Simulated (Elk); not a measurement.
# Cost against accuracy in the optics of GaAs

How far do the settings move the optical read-outs of GaAs?

Calculated with Elk 11.2.3 (patched build); DFT, PBE, all-electron APW+lo, Dirac cores, scalar-relativistic bands, independent-particle optical response without local fields.

## Step 1: Set-up

The structure is cubic, space group F-43m (No. 216). Conventional cell: a = 5.654 Å, b = 5.654 Å, c = 5.654 Å, α = 90.00°, β = 90.00°, γ = 90.00°. Nearest to As lie 4 Ga at 2.45 Å. Ga has 4 As at 2.45 Å nearest. Farther neighbours are not listed.

## Step 2: Ground state

First the ground state: is it a metal or has it a gap?

This step: DFT, PBE, all-electron APW+lo, Dirac cores, scalar-relativistic bands, ground state (Elk 11.2.3 (patched build)).

The input, elk.in:

```
tasks
  0
  120

xctype
  20

nempty
  14

lorbcnd
  .true.

rgkmax
  7.0

swidth
  0.0018375

maxscl
  100

epsengy
  1e-05

sppath
  './'

avec
  0.000000000000 5.341972295398 5.341972295398
  5.341972295398 0.000000000000 5.341972295398
  5.341972295398 5.341972295398 0.000000000000

atoms
  2
  'As.in'
  1
  0.750000000000 0.750000000000 0.750000000000   0.000 0.000 0.000
  'Ga.in'
  1
  0.000000000000 0.000000000000 0.000000000000   0.000 0.000 0.000

ngridk
  11 11 11
```

The run is started by

```
$ OMP_NUM_THREADS=4 elk
```

Numbers of over 12 decimals in the logs are rounded to 6 here.

The program printed:

```text
┌─────────────────────────┐
│ Elk code version 11.2.3 │
└─────────────────────────┘

All units are atomic (Hartree, Bohr, etc.)

┌─────────────────────────────────────────────────┐
│ Ground-state run starting from atomic densities │
└─────────────────────────────────────────────────┘

Lattice vectors :
   0.000000000       5.341972295       5.341972295
   5.341972295       0.000000000       5.341972295
   5.341972295       5.341972295       0.000000000

Reciprocal lattice vectors :
 -0.5880960214      0.5880960214      0.5880960214
[...]
species : 1 (As)
   atom 1                    :    31.27790718     (  0.2836605635E-03)
  species : 2 (Ga)
   atom 1                    :    29.48977976     (  0.1356676670E-02)
 total in muffin-tins        :    60.76768694
 total calculated charge     :    63.99830007
 total charge                :    64.00000000
 error                       :   0.1699934744E-02

┌──────────────────────────────┐
│ Self-consistent loop stopped │
└──────────────────────────────┘

Warning : core states of species 1 leak from the muffin-tin :   0.2836605635E-03

Warning : core states of species 2 leak from the muffin-tin :   0.1356676670E-02

Wrote STATE.OUT
[key lines of the parts left out:]
total energy                :     -4205.2362300418
```

Run time: 35 s. Hardware: 4 threads of Intel Xeon at 2.70GHz, shared host; peak memory 0.11 GiB; 1.9 min of CPU time.

Read-outs, printed or worked out from the files:

| Property | Result |
| --- | --- |
| total energy | -4205 Ha |
| Fermi energy | 5.081 eV |
| DOS at the Fermi level | 7.44e-4 states/eV/cell |
| gap on the k-mesh | 0.5171 eV |
| direct gap on the mesh | 0.5171 eV |

There is a gap, 0.52 eV on this mesh (points off the mesh can give less), so no carriers' term is needed.

## Step 3: Independent particles

The spectrum is a sum over vertical transitions between filled and empty bands at the fixed density, so many empty bands are needed.

This step: DFT, PBE, all-electron APW+lo, Dirac cores, scalar-relativistic bands, independent-particle optical response without local fields (Elk 11.2.3 (patched build)).

elk.in, as its differences from that of step 2:

```diff
@@ -1,4 +1,6 @@
 tasks
-  0
-  120
+  121
+
+optcomp
+  1 1
 
@@ -17,9 +19,7 @@
 swidth
-  0.0018375
+  0.0055124
 
-maxscl
-  100
-
-epsengy
-  1e-05
+wplot
+  400 100 0
+  0.0 0.80849
```

The run is started by

```
$ OMP_NUM_THREADS=4 elk
```

The program printed:

```text
┌─────────────────────────────────┐
│ Elk code version 11.2.3 started │
└─────────────────────────────────┘

Info(readinput): the functional depends on the density's gradient
 muffin-tin radial points multiplied by    2.00000
 (not where nrmtscf is given)

┌────────────────────┐
│ Current task : 121 │
└────────────────────┘
Info(checkmt): changed muffin-tin radius of species 1 (As) from   2.4000 to   2.2881
Info(checkmt): changed muffin-tin radius of species 2 (Ga) from   2.4000 to   2.2881

Info(findsymcrys): atomic basis shift (lattice) :
  0.2500000000      0.2500000000      0.2500000000
See GEOMETRY.OUT for new atomic positions

Info(dielectric):
 dielectric tensor written to EPSILON_ij.OUT
 optical conductivity written to SIGMA_ij.OUT
 for components
  i = 1, j = 1

┌──────────────────┐
│ Elk code stopped │
└──────────────────┘
```

Wall time 3.7 s (4 threads); peak memory 0.03 GiB; 14 s of CPU time.

This step gave:

* electronic dielectric constant ε∞, mean over x, y and z (by symmetry where fewer were run): 19.02
* centre of weight of the strongest loss peak in the window: 16.18 eV

The Im ε, E ∥ x has structure finer than the step of the table below, so its rows give means over 0.5 eV, whole bins alone (the curve runs from 0 to 21.9 eV). Peaks (eV: height): 0.50: 9.36, 2.15: 17.3, 4.13: 27.9, 4.90: 19.2.

Sum at mesh points, not converged in k; values under the direct gap are tails of Lorentzian lines. The Im ε, E ∥ x by photon energy; means over each step:

photon energy (eV), Im ε, E ∥ x and a bar:
```
      0.5        5.9 #######
      1.0        1.9 ##
      1.5        4.5 ######
      2.0       11.1 ##############
      2.5       10.1 #############
      3.0       11.8 ###############
      3.5       12.3 ###############
      4.0       23.8 ##############################
      4.5       14.6 ##################
      5.0       16.4 #####################
      5.5        9.6 ############
      6.0        6.7 ########
      6.5        5.8 #######
      7.0        4.8 ######
      7.5        2.9 ###
      8.0        2.7 ###
      8.5        2.2 ###
      9.0        2.0 ##
      9.5        1.7 ##
     10.0        1.2 #
     10.5        1.1 #
     11.0        1.0 #
     11.5        0.7 #
     12.0        0.6 #
     12.5        0.5 #
     13.0        0.5 
     13.5        0.4 
     14.0        0.4 
     14.5        0.3 
     15.0        0.3 
     15.5        0.3 
     16.0        0.3 
     16.5        0.3 
     17.0        0.3 
     17.5        0.2 
     18.0        0.2 
     18.5        0.2 
     19.0        0.2 
     19.5        0.2 
     20.0        0.2 
     20.5        0.2 
     21.0        0.2 
     21.5        0.2
```

## Step 4: RPA with local fields

The induced potential is part of this response.

This step: DFT, PBE, all-electron APW+lo, Dirac cores, scalar-relativistic bands, RPA, optical limit (Elk 11.2.3 (patched build)).

elk.in, as its differences from that of step 3:

```diff
@@ -1,3 +1,9 @@
 tasks
-  121
+  320
+
+fxctype
+  1
+
+gmaxrf
+  2.2
```

The run is started by

```
$ OMP_NUM_THREADS=4 elk
```

The program printed:

```text
┌─────────────────────────────────┐
│ Elk code version 11.2.3 started │
└─────────────────────────────────┘

Info(readinput): the functional depends on the density's gradient
 muffin-tin radial points multiplied by    2.00000
 (not where nrmtscf is given)

┌────────────────────┐
│ Current task : 320 │
└────────────────────┘
Info(checkmt): changed muffin-tin radius of species 1 (As) from   2.4000 to   2.2881
Info(checkmt): changed muffin-tin radius of species 2 (Ga) from   2.4000 to   2.2881

Info(findsymcrys): atomic basis shift (lattice) :
  0.2500000000      0.2500000000      0.2500000000
See GEOMETRY.OUT for new atomic positions

Info(tddftlr):
 Dielectric tensor written to EPSILON_TDDFT_ij.OUT
 Inverse written to EPSINV_TDDFT_ij.OUT
 Macroscopic part written to EPSM_TDDFT_ij.OUT
 for components
  i = 1, j = 1

 Faraday angle parameters Δδ and Δβ written to FARADAY.OUT
 MOKE Kerr angle written to KERR_TDDFT.OUT
 Magnetic linear dichroism (MLD) spectrum written to MLD.OUT

 Note that the q-vector is zero and therefore the head of the
 tensor is a 3 × 3 matrix and the wings are 3 × ngrf matrices

┌──────────────────┐
│ Elk code stopped │
└──────────────────┘
```

Elapsed: 17 min, on 4 threads; peak memory 0.13 GiB.

Numbers from this step:

* electronic dielectric constant ε∞, mean over x, y and z (by symmetry where fewer were run): 17.63
* centre of weight of the strongest loss peak in the window: 15.61 eV

The runs together. The Im ε by photon energy; read off at these points:

```
photon energy (eV)  base run  RPA with local fields
              0.00         0                      -
              0.50      9.35                   9.27
              1.00      1.55                   1.47
              1.50      5.67                   5.29
              2.00      11.6                   10.4
              2.15      17.1                   16.0
              2.50      9.70                   8.78
              3.00      12.1                   10.6
              3.50      11.2                   9.16
              4.00      25.8                   19.9
              4.13      27.8                   23.3
              4.18      26.8                   23.5
              4.50      12.0                   10.4
              4.90      19.2                   15.9
              5.00      18.4                   17.0
              5.50      9.03                   8.08
              6.00      6.13                   5.88
              6.50      5.72                   5.21
              7.00      5.05                   5.41
              7.50      2.97                   3.10
              8.00      2.84                   2.71
              8.50      2.00                   1.83
              9.00      1.91                   1.90
              9.50      1.81                   1.98
             10.00      1.21                   1.29
             10.50      1.05                   1.07
             11.00     0.976                   1.10
             11.50     0.757                  0.859
             12.00     0.596                  0.692
             12.50     0.563                  0.610
             13.00     0.499                  0.503
             13.50     0.413                  0.439
             14.00     0.429                  0.446
             14.50     0.294                  0.356
             15.00     0.286                  0.312
             15.50     0.299                  0.317
             16.00     0.274                  0.335
             16.50     0.260                  0.301
             17.00     0.266                  0.298
             17.50     0.245                  0.303
             18.00     0.222                  0.275
             18.50     0.252                  0.303
             19.00     0.222                  0.284
             19.50     0.223                  0.239
             20.00     0.213                  0.249
             20.50     0.227                  0.251
             21.00     0.179                  0.204
             21.50     0.150                  0.172
```

ε∞ goes from 19.0 to 17.6 and the centre of weight of the strongest loss peak goes from 16.2 to 15.6 eV, at 27 times the base run's time with the bands' step included (this step alone took 17 min, against 3.7 s).

## Step 5: ALDA kernel

ALDA on top of RPA lets exchange and correlation respond too.

This step: DFT, PBE, all-electron APW+lo, Dirac cores, scalar-relativistic bands, linear-response TDDFT with the ALDA kernel, optical limit (Elk 11.2.3 (patched build)).

elk.in, as its differences from that of step 4:

```diff
@@ -4,3 +4,3 @@
 fxctype
-  1
+  3
```

The run is started by

```
$ OMP_NUM_THREADS=4 elk
```

The program printed:

```text
┌─────────────────────────────────┐
│ Elk code version 11.2.3 started │
└─────────────────────────────────┘

Info(readinput): the functional depends on the density's gradient
 muffin-tin radial points multiplied by    2.00000
 (not where nrmtscf is given)

┌────────────────────┐
│ Current task : 320 │
└────────────────────┘
Info(checkmt): changed muffin-tin radius of species 1 (As) from   2.4000 to   2.2881
Info(checkmt): changed muffin-tin radius of species 2 (Ga) from   2.4000 to   2.2881

Info(findsymcrys): atomic basis shift (lattice) :
  0.2500000000      0.2500000000      0.2500000000
See GEOMETRY.OUT for new atomic positions

Info(tddftlr):
 Dielectric tensor written to EPSILON_TDDFT_ij.OUT
 Inverse written to EPSINV_TDDFT_ij.OUT
 Macroscopic part written to EPSM_TDDFT_ij.OUT
 for components
  i = 1, j = 1

 Faraday angle parameters Δδ and Δβ written to FARADAY.OUT
 MOKE Kerr angle written to KERR_TDDFT.OUT
 Magnetic linear dichroism (MLD) spectrum written to MLD.OUT

 Note that the q-vector is zero and therefore the head of the
 tensor is a 3 × 3 matrix and the wings are 3 × ngrf matrices

┌──────────────────┐
│ Elk code stopped │
└──────────────────┘
```

Elapsed: 14 min, on 4 threads; peak memory 0.14 GiB; 47 min of CPU time.

Numbers from this step:

```
electronic dielectric constant ε∞, mean over x, y and z (by symmetry where fewer were run) : 18.36
centre of weight of the strongest loss peak in the window                                  : 15.74 eV
```

The Im ε has structure finer than the step of the table below, so its rows give means over 0.5 eV, whole bins alone (the curve runs from 0.0550 to 21.9 eV). Peaks (eV: height): RPA with local fields 0.50: 9.29, 2.15: 16.1, 4.18: 23.5, 5.01: 17.0; ALDA kernel 0.50: 9.42, 2.15: 17.1, 4.13: 25.1, 4.95: 17.6.

The runs together. Im ε against photon energy; means over each step:

```csv
photon energy (eV),RPA with local fields,ALDA kernel
0.5,5.84,5.92
1.0,1.79,1.86
1.5,4.24,4.49
2.0,10.2,10.9
2.5,9.24,9.91
3.0,10.4,11.4
3.5,10.1,11.3
4.0,19.2,21.1
4.5,12.8,13.3
5.0,14.8,15.2
5.5,8.91,8.71
6.0,6.35,6.22
6.5,5.26,5.30
7.0,4.97,4.79
7.5,2.97,2.83
8.0,2.59,2.51
8.5,1.99,1.97
9.0,1.99,1.97
9.5,1.89,1.83
10.0,1.33,1.27
10.5,1.13,1.11
11.0,1.09,1.05
11.5,0.850,0.799
12.0,0.689,0.644
12.5,0.592,0.562
13.0,0.501,0.483
13.5,0.444,0.429
14.0,0.431,0.421
14.5,0.367,0.355
15.0,0.326,0.318
15.5,0.321,0.319
16.0,0.334,0.319
16.5,0.300,0.291
17.0,0.302,0.298
17.5,0.300,0.290
18.0,0.273,0.259
18.5,0.295,0.282
19.0,0.280,0.264
19.5,0.243,0.238
20.0,0.253,0.245
20.5,0.245,0.238
21.0,0.201,0.196
21.5,0.176,0.173
```

Against “RPA with local fields”: ε∞ goes from 17.6 to 18.4 and the centre of weight of the strongest loss peak goes from 15.6 to 15.7 eV, at about the same cost with the bands' step included (this step alone took 14 min, against 17 min).

## Step 6: The ladder

Times include the step that made the bands; memory is that of the last step alone.

Times are for 4 threads of Intel Xeon at 2.70GHz, shared host. The runs compared:

```
no.                    run  electronic dielectric constant ε∞, mean over x, y and z (by symmetry where fewer were run)  centre of weight of the strongest loss peak in the window (eV)    time  memory (GiB)
  1  independent particles                                                                                       19.02                                                           16.18    38 s          0.03
  2  RPA with local fields                                                                                       17.63                                                           15.61  17 min          0.13
  3            ALDA kernel                                                                                       18.36                                                           15.74  15 min          0.14
```

## Step 7: What came out

```json
{
  "electronic dielectric constant ε∞, mean over x, y and z (by symmetry where fewer were run) (independent particles)": "19.0",
  "centre of weight of the strongest loss peak in the window, first axis": "16.2 eV"
}
```

In words: ε∞ moves most in “RPA with local fields” (-7 %) and “ALDA kernel, local fields included” (-3 %). On the mesh the gap is 0.52 eV and the least direct gap 0.52 eV. Across the runs of step 6 the electronic dielectric constant ε∞, mean over x, y and z (by symmetry where fewer were run) runs from 17.6 (RPA with local fields) to 19.0 (independent particles), while the wall time spans a factor of 27. In the base spectrum excitons and phonon-assisted transitions are missing, and so are local fields; PBE gaps are as a rule too small, which pulls the onset down and ε∞ up. In the base run the sum runs over mesh points 0.17 Å⁻¹ apart with no interpolation, so peaks are partly noise of the mesh; over so small a direct gap single mesh points weigh heavily, so ε∞, n and their changes from run to run can be far off.

[Machine, clock and banner lines and Python warnings are left out of the logs.]

[Logs are printed without paths, hosts, clocks, repeated set-up lines and the standing remarks that a program may print on its own settings, such as how far it seeks lower states.]

[Hosts, paths, dates, database ids (printed as entryN), source tags and the programs' standing remarks are cut or masked in the printed files.]
